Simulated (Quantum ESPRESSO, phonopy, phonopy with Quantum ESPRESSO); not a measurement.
# Be2C (Fm-3m): a volume series of phonon spectra, part 9 of 10

Aim: how the vibrations of Be2C shift with volume, and the expansion that follows.

Experimental results on record:
- heat capacity C_P per formula unit 43.3 J/mol/K near room temperature (given in “High-Throughput Prediction of Finite-Temperature Properties using the Quasi-Harmonic Approximation”, 2016, arXiv:1603.06924)

Quantum ESPRESSO 7.5; DFT LDA, scalar-relativistic, plane waves, GBRV ultrasoft pseudopotentials.

So far. Step 24 (Phonons, V/V0 0.97): The time given is that of the 2 pw.x runs on displaced cells behind this step. Step 25 (Self-consistent run, V/V0 1.05): The run ends at a pressure of -9.76 GPa.

The database entry behind the starting cell differs from later determinations by our own check (0.1 to 0.3 % short, probably kX units), so it need not match the best structure at ambient conditions.

## (26) Zone-centre response

In a polar crystal the Born charges and ε∞ give the long-range dipole term that a finite supercell misses. They are those of this k-mesh and were not tested on a denser one; where the gap is small they converge slowly, and the LO modes with them.

ph.in reads:

```
phonons
&INPUTPH
  prefix = 'x'
  outdir = './tmp'
  fildyn = 'x.dyn'
  tr2_ph = 1.0d-18
  epsil  = .true.
/
0.000000000 0.000000000 0.000000000
```

scf.in reads:

```
&CONTROL
  calculation = 'scf'
  prefix      = 'x'
  outdir      = './tmp'
  pseudo_dir  = './pseudo'
  tprnfor     = .true.
  tstress     = .true.
/
&SYSTEM
  ibrav       = 0
  nat         = 3
  ntyp        = 2
  ecutwfc     = 45.0
  ecutrho     = 270.0
  occupations = 'fixed'
  nbnd        = 8
/
&ELECTRONS
  conv_thr         = 1.0d-12
  mixing_beta      = 0.7
  electron_maxstep = 100
/
ATOMIC_SPECIES
 Be      9.0122  Be.upf
 C      12.0110  C.upf
CELL_PARAMETERS angstrom
     0.000000000    2.169687876    2.169687876
     2.169687876    0.000000000    2.169687876
     2.169687876    2.169687876    0.000000000
ATOMIC_POSITIONS crystal
 Be     0.250000000   0.250000000   0.250000000
 Be     0.750000000   0.750000000   0.750000000
 C      0.000000000   0.000000000   0.000000000
K_POINTS automatic
 6 6 6 0 0 0
```

On the command line:

```
$ OMP_NUM_THREADS=1 mpirun -n 8 ph.x -nk 8 -in ph.in > ph.out
```

The log of the run:

```text
[banner, memory and clock lines left out]
Program PHONON v.7.5

     ./tmp/x.save/

     IMPORTANT: XC functional enforced from input :
     Exchange-correlation= PZ
                           (   1   1   0   0   0   0   0)
     Any further DFT definition will be discarded
     Please, verify this is what you really want

     G-vector sticks info

     Reading collected, re-writing distributed wavefunctions in ./tmp/

     Number and degeneracy of irreps per q-point
       N         xq(1)         xq(2)         xq(3)   N irreps
[...]
freq (    1) =      -0.414992 [THz] =     -13.842651 [cm-1]
     freq (    2) =      -0.414992 [THz] =     -13.842651 [cm-1]
     freq (    3) =      -0.414992 [THz] =     -13.842651 [cm-1]
[...]
freq (    8) =      20.454743 [THz] =     682.296773 [cm-1]
     freq (    9) =      20.454743 [THz] =     682.296773 [cm-1]
 **************************************************************************

     Mode symmetry, O_h (m-3m)  point group:

     freq (   1-   3) =        -13.8  [cm-1]   --> T_1u G_15  G_4- I
     freq (   4-   6) =        614.8  [cm-1]   --> T_1u G_15  G_4- I
     freq (   7-   9) =        682.3  [cm-1]   --> T_2g G_25' G_5+ R
```

The job ended after 12 s (8 MPI ranks of Arm Neoverse V1, shared host; 94 s of CPU time).

ε∞:

```
7.29 0.00 0.00
0.00 7.29 0.00
0.00 0.00 7.29
```

The Born charges sum to zero within 0.064 e; the rest is removed before use. Acoustic frequencies in this log differ from zero by the error of the sum rule, which ph.x does not impose.

## (27) A displaced supercell

One atom (for the harmonic constants) or a pair of atoms (for the cubic ones) is moved by a few hundredths of an ångström; the forces on all atoms give a column of force constants. The threshold is tight because the forces are small.

System of this step: Be2C. The cell holds 81 atoms: 54 Be and 27 C. Cell: a = 9.205 Å, b = 9.205 Å, c = 9.205 Å, α = 60.0°, β = 60.0°, γ = 60.0°. It derives from Be2C, repeated 3×3×3.

disp-00001.in reads:

```
&CONTROL
  calculation = 'scf'
  prefix      = 'x'
  outdir      = './tmp'
  pseudo_dir  = './pseudo'
  tprnfor     = .true.
  disk_io     = 'none'
/
&SYSTEM
  ibrav       = 0
  nat         = 81
  ntyp        = 2
  ecutwfc     = 45.0
  ecutrho     = 270.0
  occupations = 'fixed'
  nbnd        = 164
/
&ELECTRONS
  conv_thr         = 1.0d-11
  mixing_beta      = 0.7
  electron_maxstep = 100
/
ATOMIC_SPECIES
 Be      9.0122  Be.upf
 C      12.0110  C.upf
CELL_PARAMETERS angstrom
     0.000000000    6.509063629    6.509063629
     6.509063629    0.000000000    6.509063629
     6.509063629    6.509063629    0.000000000
ATOMIC_POSITIONS crystal
 Be     0.085506017   0.083333333   0.083333333
 Be     0.416666667   0.083333333   0.083333333
 Be     0.750000000   0.083333333   0.083333333
 Be     0.083333333   0.416666667   0.083333333
 Be     0.416666667   0.416666667   0.083333333
 Be     0.750000000   0.416666667   0.083333333
 Be     0.083333333   0.750000000   0.083333333
 Be     0.416666667   0.750000000   0.083333333
 Be     0.750000000   0.750000000   0.083333333
 Be     0.083333333   0.083333333   0.416666667
 Be     0.416666667   0.083333333   0.416666667
 Be     0.750000000   0.083333333   0.416666667
 Be     0.083333333   0.416666667   0.416666667
 Be     0.416666667   0.416666667   0.416666667
 Be     0.750000000   0.416666667   0.416666667
 Be     0.083333333   0.750000000   0.416666667
 Be     0.416666667   0.750000000   0.416666667
 Be     0.750000000   0.750000000   0.416666667
 Be     0.083333333   0.083333333   0.750000000
 Be     0.416666667   0.083333333   0.750000000
 Be     0.750000000   0.083333333   0.750000000
 Be     0.083333333   0.416666667   0.750000000
 Be     0.416666667   0.416666667   0.750000000
 Be     0.750000000   0.416666667   0.750000000
 Be     0.083333333   0.750000000   0.750000000
 Be     0.416666667   0.750000000   0.750000000
 Be     0.750000000   0.750000000   0.750000000
 Be     0.250000000   0.250000000   0.250000000
 Be     0.583333333   0.250000000   0.250000000
 Be     0.916666667   0.250000000   0.250000000
 Be     0.250000000   0.583333333   0.250000000
 Be     0.583333333   0.583333333   0.250000000
 Be     0.916666667   0.583333333   0.250000000
 Be     0.250000000   0.916666667   0.250000000
 Be     0.583333333   0.916666667   0.250000000
 Be     0.916666667   0.916666667   0.250000000
 Be     0.250000000   0.250000000   0.583333333
 Be     0.583333333   0.250000000   0.583333333
 Be     0.916666667   0.250000000   0.583333333
 Be     0.250000000   0.583333333   0.583333333
 Be     0.583333333   0.583333333   0.583333333
 Be     0.916666667   0.583333333   0.583333333
 Be     0.250000000   0.916666667   0.583333333
 Be     0.583333333   0.916666667   0.583333333
 Be     0.916666667   0.916666667   0.583333333
 Be     0.250000000   0.250000000   0.916666667
 Be     0.583333333   0.250000000   0.916666667
 Be     0.916666667   0.250000000   0.916666667
 Be     0.250000000   0.583333333   0.916666667
 Be     0.583333333   0.583333333   0.916666667
 Be     0.916666667   0.583333333   0.916666667
 Be     0.250000000   0.916666667   0.916666667
 Be     0.583333333   0.916666667   0.916666667
 Be     0.916666667   0.916666667   0.916666667
 C      0.000000000   0.000000000   0.000000000
 C      0.333333333   0.000000000   0.000000000
 C      0.666666667   0.000000000   0.000000000
 C      0.000000000   0.333333333   0.000000000
 C      0.333333333   0.333333333   0.000000000
 C      0.666666667   0.333333333   0.000000000
 C      0.000000000   0.666666667   0.000000000
 C      0.333333333   0.666666667   0.000000000
 C      0.666666667   0.666666667   0.000000000
 C      0.000000000   0.000000000   0.333333333
 C      0.333333333   0.000000000   0.333333333
 C      0.666666667   0.000000000   0.333333333
 C      0.000000000   0.333333333   0.333333333
 C      0.333333333   0.333333333   0.333333333
 C      0.666666667   0.333333333   0.333333333
 C      0.000000000   0.666666667   0.333333333
 C      0.333333333   0.666666667   0.333333333
 C      0.666666667   0.666666667   0.333333333
 C      0.000000000   0.000000000   0.666666667
 C      0.333333333   0.000000000   0.666666667
 C      0.666666667   0.000000000   0.666666667
 C      0.000000000   0.333333333   0.666666667
 C      0.333333333   0.333333333   0.666666667
 C      0.666666667   0.333333333   0.666666667
 C      0.000000000   0.666666667   0.666666667
 C      0.333333333   0.666666667   0.666666667
 C      0.666666667   0.666666667   0.666666667
K_POINTS automatic
 3 3 3 0 0 0
```

On the command line:

```
$ OMP_NUM_THREADS=1 mpirun -n 4 pw.x -nk 4 -in disp-00001.in > disp-00001.out
```

The log of the run:

```text
[banner, memory and clock lines left out]
Program PWSCF v.7.5

     Message from routine setup:
     using ibrav=0 with symmetry is DISCOURAGED, use correct ibrav instead

     G-vector sticks info

     bravais-lattice index     =            0
     lattice parameter (alat)  =      17.3953  a.u.
     unit-cell volume          =    3722.0495 (a.u.)^3
     number of atoms/cell      =           81
     number of atomic types    =            2
     number of electrons       =       324.00
[...]
atom    1 type  1   force =     0.00016783   -0.00675606   -0.00675606
     atom    2 type  1   force =     0.00012800    0.00050410    0.00050410
     atom    3 type  1   force =    -0.00012865    0.00049821    0.00049821
[...]
atom   80 type  2   force =    -0.00005538    0.00000114    0.00000114
     atom   81 type  2   force =     0.00005549    0.00000060    0.00000060

     Total force =     0.010864     Total SCF correction =     0.000002
     Message from routine punch:
     Nothing written, as per user request (disk_io='none')
[key lines of the parts left out:]
!    total energy              =   -1824.68598644 Ry
convergence has been achieved in  16 iterations
```

The job ended after 18 min (4 MPI ranks; 72 min of CPU time).

## (28) Lattice dynamics at this volume, V/V0 1.05

This step: DFT LDA, scalar-relativistic, plane waves, GBRV ultrasoft pseudopotentials (phonopy with Quantum ESPRESSO 4.10.0 / 7.5).

Wall time 18 min (8 threads); 2.1 h of CPU time.

Phonopy, LO-TO term from ph.x's tensors. The phonon branches at the labelled points (cm⁻¹):

```
    point  branch 1  branch 2  branch 3  branch 4  branch 5  branch 6  branch 7  branch 8  branch 9
        Γ         0         0         0       618       618       682       682       682       916
  halfway       279       279       518       568       609       609       701       701       933
        X       391       391       403       631       631       678       678       788       934
  halfway       387       401       428       621       648       678       682       776       916
        U       395       430       477       588       664       680       713       745       869
jump to K       395       430       477       588       664       680       713       745       869
  halfway       303       362       492       582       607       658       679       707       880
        Γ         0         0         0       618       618       682       682       682       916
  halfway       286       286       419       621       621       653       653       695       895
        L       431       431       588       596       596       628       628       791       792
  halfway       423       443       522       598       613       638       720       777       805
        W       360       444       552       552       623       712       712       795       822
  halfway       369       430       444       627       644       656       716       766       898
        X       391       391       403       631       631       678       678       788       934
```

The phonon branches as a text plot (rows in cm⁻¹):

```
    923 |****************          *********                  ***
    884 |                **     ***         ***              *
    845 |                  *****               **          **
    805 |            *                           **********     *
    766 |          ** **** ***                  *    ****  *****
    727 |                 **  **               *      ********
    688 |**************************************      *  ** ** ***
    648 |  **      *********  *******      ****** ******     ****
    609 |**********   ****  ***********************************
    570 |     **          * *****              ******* *****
    530 |     ****         *  **                    ****** *
    491 |                 * **  *            **             *
    452 |         *     ** *  **                  ************
    413 |    *     *********                *   ****  **     ****
    373 |         *******   **  ***            *        *********
    334 |       **            **           * **
    295 |  ** **                ***         *
    255 |                        ****
    216 |    *                           ***
    177 |                          **
    138 | ***                        *   **
     98 |                            *  *
     59 | *                             *
     20 |*                            **
         Γ           X  U|K            Γ         L        W     X
```

No mode is imaginary beyond numerical noise along the path. The highest zone-centre mode (no LO–TO term) moved by -5.7 % for a volume change of +5.0 %.

The time given is that of the 2 pw.x runs on displaced cells behind this step.

## (29) Mode Grüneisen parameters

This step: DFT LDA, scalar-relativistic, plane waves, GBRV ultrasoft pseudopotentials (phonopy 4.10.0).

Numbers from this step:

```
share of modes with a negative Grüneisen parameter : 0
```

Mean Grüneisen, by row:

```
T (K)  heat-capacity-weighted mean  root mean square
   50                        1.054             1.089
  100                        1.188             1.231
  200                        1.247             1.282
  300                        1.249             1.282
  500                        1.245             1.277
  800                        1.242             1.274
```

Table of mean mode Grueneisen parameter by wavenumber:

```
wavenumber (cm⁻¹)  mean mode Grueneisen parameter
               16                               -
               49                               -
               82                           0.988
              115                            1.04
              148                            1.15
              181                            0.96
              214                            1.02
              247                            1.14
              280                            1.04
              312                            1.07
              345                            1.14
              378                            1.14
              411                            1.41
              444                             1.2
              477                            1.29
              510                            1.36
              543                            1.27
              576                            1.29
              608                            1.19
              641                            1.16
              674                            1.26
              707                            1.49
              740                            1.37
              773                            1.21
              806                            1.05
              838                            1.02
              871                           0.994
              904                           0.969
              937                           0.966
              970                           0.955
```

Volume series, by row:

```
 V/V0  V (Å³/atom)  pressure (GPa)  E - E0 (meV/atom)  gap (eV)  zero-point energy (meV/atom)  lowest on the path (cm⁻¹)  highest at Gamma without the LO-TO term (cm⁻¹)
 0.97         6.29           6.893               4.34     1.217                         123.5                        0.1                                           749.5
0.985        6.388             3.3              1.138      1.21                         121.2                        0.1                                           736.2
    1        6.485          -0.057                  0     1.202                           119                        0.1                                           723.2
1.015        6.582          -3.198              0.854     1.194                         116.8                        0.1                                           710.6
 1.03         6.68          -6.134              3.565     1.187                         114.7                        0.1                                             698
 1.05        6.809          -9.757              9.862     1.177                         111.9                        0.1                                           681.9
```

The optical frequency at Gamma without the LO-TO term by V/V0:

```
  V/V0  mode 4 (cm⁻¹)  mode 7 (cm⁻¹)
0.9700            712            750
0.9850            694            736
1.0000            676            723
1.0150            658            711
1.0300            641            698
1.0500            618            682
```

[end of part 9 of 10]

[Logs are printed without paths, hosts, clocks, repeated set-up lines and the standing remarks that a program may print on its own settings, such as how far it seeks lower states.]

[Hosts, paths, dates, database ids (printed as entryN), source tags and the programs' standing remarks are cut or masked in the printed files.]

[A step with changed settings may run another functional than the one named; its input shows which.]

[Of the runs on displaced cells, only some may be shown.]
